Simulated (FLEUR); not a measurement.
## NiI2: parallel and opposed starts

Wanted: the moments of NiI2 and the energy of each order that was tried.

Method: PBE with U = 6 eV on Ni d; all-electron FLAPW, Dirac cores, scalar-relativistic bands, in FLEUR MaX-R8.1.

Report form: the programs' logs are mostly left out.

The database entry behind the starting cell differs from later determinations by our own check (c about 0.7 % short), so it need not match the best structure at ambient conditions.

### 1. Starting point

Symmetry: R-3m, No. 166, trigonal system. The conventional cell has a = 3.903 Å, b = 3.903 Å, c = 19.670 Å, α = 90.00°, β = 90.00°, γ = 120.00°. Nearest to Ni lie 6 I at 2.79 Å. Nearest to I lie 3 Ni at 2.79 Å. Farther neighbours and most contacts between anions are not listed.

### 2. Order 1, typed as ferro +

The parallel start is the test of whether parallel moments hold. A Hubbard U acts on the open shell, since semilocal functionals spread its electrons too much.

inpgen writes inp.xml from crystal.txt; cutoffs, mixing, functional, smearing and local orbitals are then set in the file. The k list default-1 (kpts.xml, not shown) is a Γ-centred 8×8×8 mesh; where the ranks do not divide the number of points, some are split in two of half the weight.

Input file inp.xml:

```
<?xml version="1.0" encoding="UTF-8" standalone="no"?>
<fleurInput fleurInputVersion="0.39">
   <comment>
      NiI2
   </comment>
   <calculationSetup>
      <cutoffs Kmax="3.6" Gmax="10.8" GmaxXC="10.8" numbands="0"/>
      <scfLoop itmax="120" minDistance="0.0001" maxIterBroyd="15" imix="Anderson" alpha="0.05" precondParam="0.0" spinf="2.0" sdNocoIR="T"/>
      <coreElectrons ctail="T" frcor="F" kcrel="0" coretail_lmax="0"/>
      <xcFunctional name="pbe" relativisticCorrections="F"/>
      <magnetism jspins="2"/>
      <soc l_soc="F" theta="0.0" phi="0.0" spav="F"/>
      <expertModes spex="0" secvar="F"/>
      <geometryOptimization l_f="F" forcealpha="1.0" forcemix="BFGS" epsdisp="0.00001" epsforce="0.00001"/>
      <ldaU l_linMix="F" mixParam="0.05" spinf="1.0"/>
   </calculationSetup>
   <cell>
      <bzIntegration valenceElectrons="52.0" mode="hist" fermiSmearingEnergy="0.00183747">
         <kPointListSelection listName="default-1"/>
         <xi:include xmlns:xi="http://www.w3.org/2001/XInclude" href="kpts.xml"> </xi:include>
      </bzIntegration>
      <xi:include xmlns:xi="http://www.w3.org/2001/XInclude" href="sym.xml"> </xi:include>
      <bulkLattice scale="1.0">
         <bravaisMatrix>
            <row-1>    3.6878005321191054     2.1291526299328165    12.3903042903569904</row-1>
            <row-2>   -3.6878005321191054     2.1291526299328165    12.3903042903569904</row-2>
            <row-3>    0.0000000000000000    -4.2583052598656330    12.3903042903569904</row-3>
         </bravaisMatrix>
      </bulkLattice>
   </cell>
   <atomSpecies>
      <species name="Nickel (Ni2.001" element="Ni" atomicNumber="28">
         <mtSphere radius="2.57" gridPoints="849" logIncrement="0.015"/>
         <atomicCutoffs lmax="10" lnonsphr="8"/>
         <electronConfig flipSpins="F">
            <coreConfig>(1s1/2) (2s1/2) (2p1/2) (2p3/2)</coreConfig>
            <valenceConfig>(3s1/2) (3p1/2) (3p3/2) (4s1/2) (3d3/2) (3d5/2)</valenceConfig>
            <stateOccupation state="(3d3/2)" spinUp="2.0" spinDown="1.2"/>
            <stateOccupation state="(3d5/2)" spinUp="3.0" spinDown="1.8"/>
         </electronConfig>
         <energyParameters s="4" p="4" d="3" f="4"/>
         <ldaU l="2" U="6.0" J="0.0" l_amf="F"/>
         <lo type="SCLO" l="0" n="3" eDeriv="0"/>
         <lo type="SCLO" l="1" n="3" eDeriv="0"/>
      </species>
      <species name="Iodine (I)" element="I" atomicNumber="53">
         <mtSphere radius="2.57" gridPoints="849" logIncrement="0.015"/>
         <atomicCutoffs lmax="10" lnonsphr="8"/>
         <electronConfig flipSpins="F">
            <coreConfig>(1s1/2) (2s1/2) (2p1/2) (2p3/2) (3s1/2) (3p1/2) (3p3/2) (4s1/2) (3d3/2) (3d5/2) (4p1/2) (4p3/2)</coreConfig>
            <valenceConfig>(5s1/2) (4d3/2) (4d5/2) (5p1/2) (5p3/2)</valenceConfig>
            <stateOccupation state="(5p1/2)" spinUp="0.833333" spinDown="0.833333"/>
            <stateOccupation state="(5p3/2)" spinUp="1.666667" spinDown="1.666667"/>
         </electronConfig>
         <energyParameters s="5" p="5" d="5" f="4"/>
         <lo type="SCLO" l="2" n="4" eDeriv="0"/>
      </species>
   </atomSpecies>
   <atomGroups>
      <atomGroup species="Nickel (Ni2.001">
         <relPos label="                   1">.0000000000 .0000000000 .0000000000</relPos>
         <force calculate="T" relaxXYZ="TTT"/>
      </atomGroup>
      <atomGroup species="Iodine (I)">
         <relPos label="                   2">1.000/4.000 1.000/4.000 1.000/4.000</relPos>
         <relPos label="                   3">-1.000/4.000 -1.000/4.000 -1.000/4.000</relPos>
         <force calculate="T" relaxXYZ="TTT"/>
      </atomGroup>
   </atomGroups>
   <output dos="F" band="F" slice="F">
      <bandDOS minEnergy="-.5*Htr" maxEnergy="0.5*Htr" sigma="0.015" storeEVData="T"/>
      <plotting iplot="0" polar="F">
         <plot TwoD="T" vec1="  1.0  0.0  0.0" vec2="  0.0  1.0  0.0" vec3="  0.0  0.0  1.0" zero="  0.0  0.0  0.0" file="plot"/>
      </plotting>
      <moessbauerParams electricFieldGradient="F" isomerShift="F" coreHyperfine="F" valenceHyperfine="F"/>
   </output>
</fleurInput>
```

Input file crystal.txt:

```
NiI2
&input film=F cartesian=F /
1.95149999998  1.12669905031  6.55666666670
-1.95149999998  1.12669905031  6.55666666670
0.00000000000  -2.25339810062  6.55666666670
1.8897261246
1.0 1.0 1.0

3
28 0.00000000000  0.00000000000  0.00000000000 : 2.001
53 0.25000000000  0.25000000000  0.25000000000
53 0.75000000000  0.75000000000  0.75000000000

&kpt div1=8 div2=8 div3=8 gamma=T /
```

The run is started by

```sh
$ OMP_NUM_THREADS=1 inpgen -f crystal.txt > inpgen.log  # inp.xml is then edited as shown
$ OMP_NUM_THREADS=1 mpirun -n 4 fleur_MPI > fleur.log
```

It took 2.2 min on 4 MPI ranks of Intel Xeon Platinum 8375C at 2.90GHz (Ice Lake), shared host; peak memory 0.36 GiB; 8.8 min of CPU time.

Spin moment in the muffin-tin sphere by atom:

```
atom  spin moment in the muffin-tin sphere (μB)
 Ni1                                       1.58
  I2                                       0.15
  I3                                       0.15
```

This step gave:

```
free energy                                                       : -428821.6822 eV
program's band gap on this mesh (in a metal only a level spacing) : 1.272 eV
magnetization                                                     : 2 μB
final state                                                       : ferromagnetic
```

After 32 cycles the largest moment stands at 1.58 μB.

### 3. Order 2, typed as antiferro q=(0,0,1/2) +-

Reversing part of the moments tests the sign of the couplings between them.

The cell is doubled to 6 atoms to hold this order. The mesh is halved along the doubled vector, so that both cells sample the same points. The k list default-1 (kpts.xml, not shown) is a Γ-centred 8×8×4 mesh.

inp.xml: that of step 2 with these lines changed.

```diff
@@ -17,3 +17,3 @@
    <cell>
-      <bzIntegration valenceElectrons="52.0" mode="hist" fermiSmearingEnergy="0.00183747">
+      <bzIntegration valenceElectrons="104.0" mode="hist" fermiSmearingEnergy="0.00183747">
          <kPointListSelection listName="default-1"/>
@@ -24,5 +24,5 @@
          <bravaisMatrix>
-            <row-1>    3.6878005321191054     2.1291526299328165    12.3903042903569904</row-1>
-            <row-2>   -3.6878005321191054     2.1291526299328165    12.3903042903569904</row-2>
-            <row-3>    0.0000000000000000    -4.2583052598656330    12.3903042903569904</row-3>
+            <row-1>    3.6878005321568996     2.1291526299139196    12.3903042903569904</row-1>
+            <row-2>   -3.6878005321568996     2.1291526299139196    12.3903042903569904</row-2>
+            <row-3>    0.0000000000000000    -8.5166105196556785    24.7806085807139809</row-3>
          </bravaisMatrix>
@@ -39,2 +39,16 @@
             <stateOccupation state="(3d5/2)" spinUp="3.0" spinDown="1.8"/>
+         </electronConfig>
+         <energyParameters s="4" p="4" d="3" f="4"/>
+         <ldaU l="2" U="6.0" J="0.0" l_amf="F"/>
+         <lo type="SCLO" l="0" n="3" eDeriv="0"/>
+         <lo type="SCLO" l="1" n="3" eDeriv="0"/>
+      </species>
+      <species name="Nickel (Ni-2.001" element="Ni" atomicNumber="28">
+         <mtSphere radius="2.57" gridPoints="849" logIncrement="0.015"/>
+         <atomicCutoffs lmax="10" lnonsphr="8"/>
+         <electronConfig flipSpins="F">
+            <coreConfig>(1s1/2) (2s1/2) (2p1/2) (2p3/2)</coreConfig>
+            <valenceConfig>(3s1/2) (3p1/2) (3p3/2) (4s1/2) (3d3/2) (3d5/2)</valenceConfig>
+            <stateOccupation state="(3d3/2)" spinUp="1.2" spinDown="2.0"/>
+            <stateOccupation state="(3d5/2)" spinUp="1.8" spinDown="3.0"/>
          </electronConfig>
@@ -63,5 +77,14 @@
       </atomGroup>
+      <atomGroup species="Nickel (Ni-2.001">
+         <relPos label="                   2">.0000000000 .0000000000 1.000/2.000</relPos>
+         <force calculate="T" relaxXYZ="TTT"/>
+      </atomGroup>
       <atomGroup species="Iodine (I)">
-         <relPos label="                   2">1.000/4.000 1.000/4.000 1.000/4.000</relPos>
-         <relPos label="                   3">-1.000/4.000 -1.000/4.000 -1.000/4.000</relPos>
+         <relPos label="                   3">1.000/4.000 1.000/4.000 1.000/8.000</relPos>
+         <relPos label="                   6">-1.000/4.000 -1.000/4.000 -1.000/8.000</relPos>
+         <force calculate="T" relaxXYZ="TTT"/>
+      </atomGroup>
+      <atomGroup species="Iodine (I)">
+         <relPos label="                   4">1.000/4.000 1.000/4.000 -3.000/8.000</relPos>
+         <relPos label="                   5">-1.000/4.000 -1.000/4.000 3.000/8.000</relPos>
          <force calculate="T" relaxXYZ="TTT"/>
```

Input file crystal.txt:

```
NiI2
&input film=F cartesian=F /
1.95150000000  1.12669905030  6.55666666670
-1.95150000000  1.12669905030  6.55666666670
0.00000000000  -4.50679620120  13.11333333340
1.8897261246
1.0 1.0 1.0

6
28 0.00000000000  0.00000000000  0.00000000000 : 2.001
28 0.00000000000  0.00000000000  0.50000000000 : -2.001
53 0.25000000000  0.25000000000  0.12500000000
53 0.25000000000  0.25000000000  0.62500000000
53 0.75000000000  0.75000000000  0.37500000000
53 0.75000000000  0.75000000000  0.87500000000

&kpt div1=8 div2=8 div3=4 gamma=T /
```

The job ended after 17 min (4 MPI ranks; peak memory 0.84 GiB).

Spin moment in the muffin-tin sphere by atom:

```
atom  spin moment in the muffin-tin sphere (μB)
 Ni1                                       1.58
 Ni2                                      -1.58
  I3                                       0.05
  I4                                      -0.05
  I5                                      -0.05
  I6                                       0.05
```

Read from the output:

| Quantity | Value |
| --- | --- |
| free energy | -857643.3625 eV |
| program's band gap on this mesh (in a metal only a level spacing) | 1.490 eV |
| magnetization | 0 μB |
| final state | antiferromagnetic |

It lies 0.929 meV a seeded atom over the first start, and its largest moment is 1.58 μB against 1.58 μB.

### 4. Run 3 (no spin polarisation)

A spinless run shows what the cell costs with no moments; under a U that can hold a penalty on part-filled orbitals beside the lost exchange.

The k list default-1 (kpts.xml, not shown) is a Γ-centred 8×8×8 mesh.

Input file inp.xml:

```
<?xml version="1.0" encoding="UTF-8" standalone="no"?>
<fleurInput fleurInputVersion="0.39">
   <comment>
      NiI2
   </comment>
   <calculationSetup>
      <cutoffs Kmax="3.6" Gmax="10.8" GmaxXC="10.8" numbands="0"/>
      <scfLoop itmax="120" minDistance="0.0001" maxIterBroyd="15" imix="Anderson" alpha="0.05" precondParam="0.0" spinf="2.0" sdNocoIR="T"/>
      <coreElectrons ctail="T" frcor="F" kcrel="0" coretail_lmax="0"/>
      <xcFunctional name="pbe" relativisticCorrections="F"/>
      <magnetism jspins="1"/>
      <soc l_soc="F" theta="0.0" phi="0.0" spav="F"/>
      <expertModes spex="0" secvar="F"/>
      <geometryOptimization l_f="F" forcealpha="1.0" forcemix="BFGS" epsdisp="0.00001" epsforce="0.00001"/>
      <ldaU l_linMix="F" mixParam="0.05" spinf="1.0"/>
   </calculationSetup>
   <cell>
      <bzIntegration valenceElectrons="52.0" mode="hist" fermiSmearingEnergy="0.00183747">
         <kPointListSelection listName="default-1"/>
         <xi:include xmlns:xi="http://www.w3.org/2001/XInclude" href="kpts.xml"> </xi:include>
      </bzIntegration>
      <xi:include xmlns:xi="http://www.w3.org/2001/XInclude" href="sym.xml"> </xi:include>
      <bulkLattice scale="1.0">
         <bravaisMatrix>
            <row-1>    3.6878005321191054     2.1291526299328165    12.3903042903569904</row-1>
            <row-2>   -3.6878005321191054     2.1291526299328165    12.3903042903569904</row-2>
            <row-3>    0.0000000000000000    -4.2583052598656330    12.3903042903569904</row-3>
         </bravaisMatrix>
      </bulkLattice>
   </cell>
   <atomSpecies>
      <species name="Nickel (Ni)" element="Ni" atomicNumber="28">
         <mtSphere radius="2.57" gridPoints="849" logIncrement="0.015"/>
         <atomicCutoffs lmax="10" lnonsphr="8"/>
         <electronConfig flipSpins="F">
            <coreConfig>(1s1/2) (2s1/2) (2p1/2) (2p3/2)</coreConfig>
            <valenceConfig>(3s1/2) (3p1/2) (3p3/2) (4s1/2) (3d3/2) (3d5/2)</valenceConfig>
            <stateOccupation state="(3d3/2)" spinUp="1.600000" spinDown="1.600000"/>
            <stateOccupation state="(3d5/2)" spinUp="2.400000" spinDown="2.400000"/>
         </electronConfig>
         <energyParameters s="4" p="4" d="3" f="4"/>
         <ldaU l="2" U="6.0" J="0.0" l_amf="F"/>
         <lo type="SCLO" l="0" n="3" eDeriv="0"/>
         <lo type="SCLO" l="1" n="3" eDeriv="0"/>
      </species>
      <species name="Iodine (I)" element="I" atomicNumber="53">
         <mtSphere radius="2.57" gridPoints="849" logIncrement="0.015"/>
         <atomicCutoffs lmax="10" lnonsphr="8"/>
         <electronConfig flipSpins="F">
            <coreConfig>(1s1/2) (2s1/2) (2p1/2) (2p3/2) (3s1/2) (3p1/2) (3p3/2) (4s1/2) (3d3/2) (3d5/2) (4p1/2) (4p3/2)</coreConfig>
            <valenceConfig>(5s1/2) (4d3/2) (4d5/2) (5p1/2) (5p3/2)</valenceConfig>
            <stateOccupation state="(5p1/2)" spinUp="0.833333" spinDown="0.833333"/>
            <stateOccupation state="(5p3/2)" spinUp="1.666667" spinDown="1.666667"/>
         </electronConfig>
         <energyParameters s="5" p="5" d="5" f="4"/>
         <lo type="SCLO" l="2" n="4" eDeriv="0"/>
      </species>
   </atomSpecies>
   <atomGroups>
      <atomGroup species="Nickel (Ni)">
         <relPos label="                   1">.0000000000 .0000000000 .0000000000</relPos>
         <force calculate="T" relaxXYZ="TTT"/>
      </atomGroup>
      <atomGroup species="Iodine (I)">
         <relPos label="                   2">1.000/4.000 1.000/4.000 1.000/4.000</relPos>
         <relPos label="                   3">-1.000/4.000 -1.000/4.000 -1.000/4.000</relPos>
         <force calculate="T" relaxXYZ="TTT"/>
      </atomGroup>
   </atomGroups>
   <output dos="F" band="F" slice="F">
      <bandDOS minEnergy="-.5*Htr" maxEnergy="0.5*Htr" sigma="0.015" storeEVData="T"/>
      <plotting iplot="0" polar="F">
         <plot TwoD="T" vec1="  1.0  0.0  0.0" vec2="  0.0  1.0  0.0" vec3="  0.0  0.0  1.0" zero="  0.0  0.0  0.0" file="plot"/>
      </plotting>
      <moessbauerParams electricFieldGradient="F" isomerShift="F" coreHyperfine="F" valenceHyperfine="F"/>
   </output>
</fleurInput>
```

Input file crystal.txt:

```
NiI2
&input film=F cartesian=F /
1.95149999998  1.12669905031  6.55666666670
-1.95149999998  1.12669905031  6.55666666670
0.00000000000  -2.25339810062  6.55666666670
1.8897261246
1.0 1.0 1.0

3
28 0.00000000000  0.00000000000  0.00000000000
53 0.25000000000  0.25000000000  0.25000000000
53 0.75000000000  0.75000000000  0.75000000000

&kpt div1=8 div2=8 div3=8 gamma=T /
```

Run time: 57 s. Hardware: 4 MPI ranks; peak memory 0.3 GiB.

Read from the output:

```
free energy                                                       : -428820.0492 eV
program's band gap on this mesh (in a metal only a level spacing) : 0.006909 eV
final state                                                       : non-magnetic (no spin polarisation)
```

It lies 1633 meV a seeded atom over the first start.

### 5. Ranking

Free energies are divided by the number of seeded atoms, so that cells of unlike size compare. Wavevectors q in the names are fractions of the primitive cell's reciprocal vectors.

Orders:

| start | final state | typed order kept | energy over the lowest (meV a seeded atom) | largest sphere moment (μB) | net moment (μB a primitive cell) | mesh matched | CPU time (s) |
| --- | --- | --- | --- | --- | --- | --- | --- |
| ferro + | ferromagnetic | yes | 0 | 1.577 | 2 | yes | 530.5 |
| antiferro q=(0,0,1/2) +- | antiferromagnetic | yes | 0.9285 | 1.576 | 0 | yes | 3995 |
| no spin polarisation | non-magnetic | - | 1633 | 0 | 0 | yes | 228.6 |

### 6. What came out

```json
{"lowest state found": "ferromagnetic (typed ferro +)", "largest site spin moment": "1.58 μB", "next finished state": "antiferromagnetic, 0.929 meV a seeded atom higher", "spinless run over the lowest (under a U no clean measure of the moments)": "1633 meV a seeded atom"}
```

**Reading.** The lowest state found is ferromagnetic, reached from the start ferro +, with moments up to 1.58 μB. The two lowest states lie so close that the mesh, the functional or spin–orbit coupling could swap them. Under a U a spinless run can be left with part-filled orbitals, which the U penalises, or fall into a low-spin state, so its energy is no clean measure of what the moments gain. Only 3 starts were tried; other patterns of signs, canted and longer-period orders were not.

[Logs and program files are shortened in this print: banners, set-up blocks, solver, clock and traceback lines can be left out without a mark of their own.]

[Logs are printed without paths, hosts, clocks, repeated set-up lines and the standing remarks that a program may print on its own settings, such as how far it seeks lower states.]

[Hosts, paths, dates, database ids (printed as entryN), source tags and the programs' standing remarks are cut or masked in the printed files.]

[Where a cell is said to come from a database of computed structures, the database is the Materials Project.]
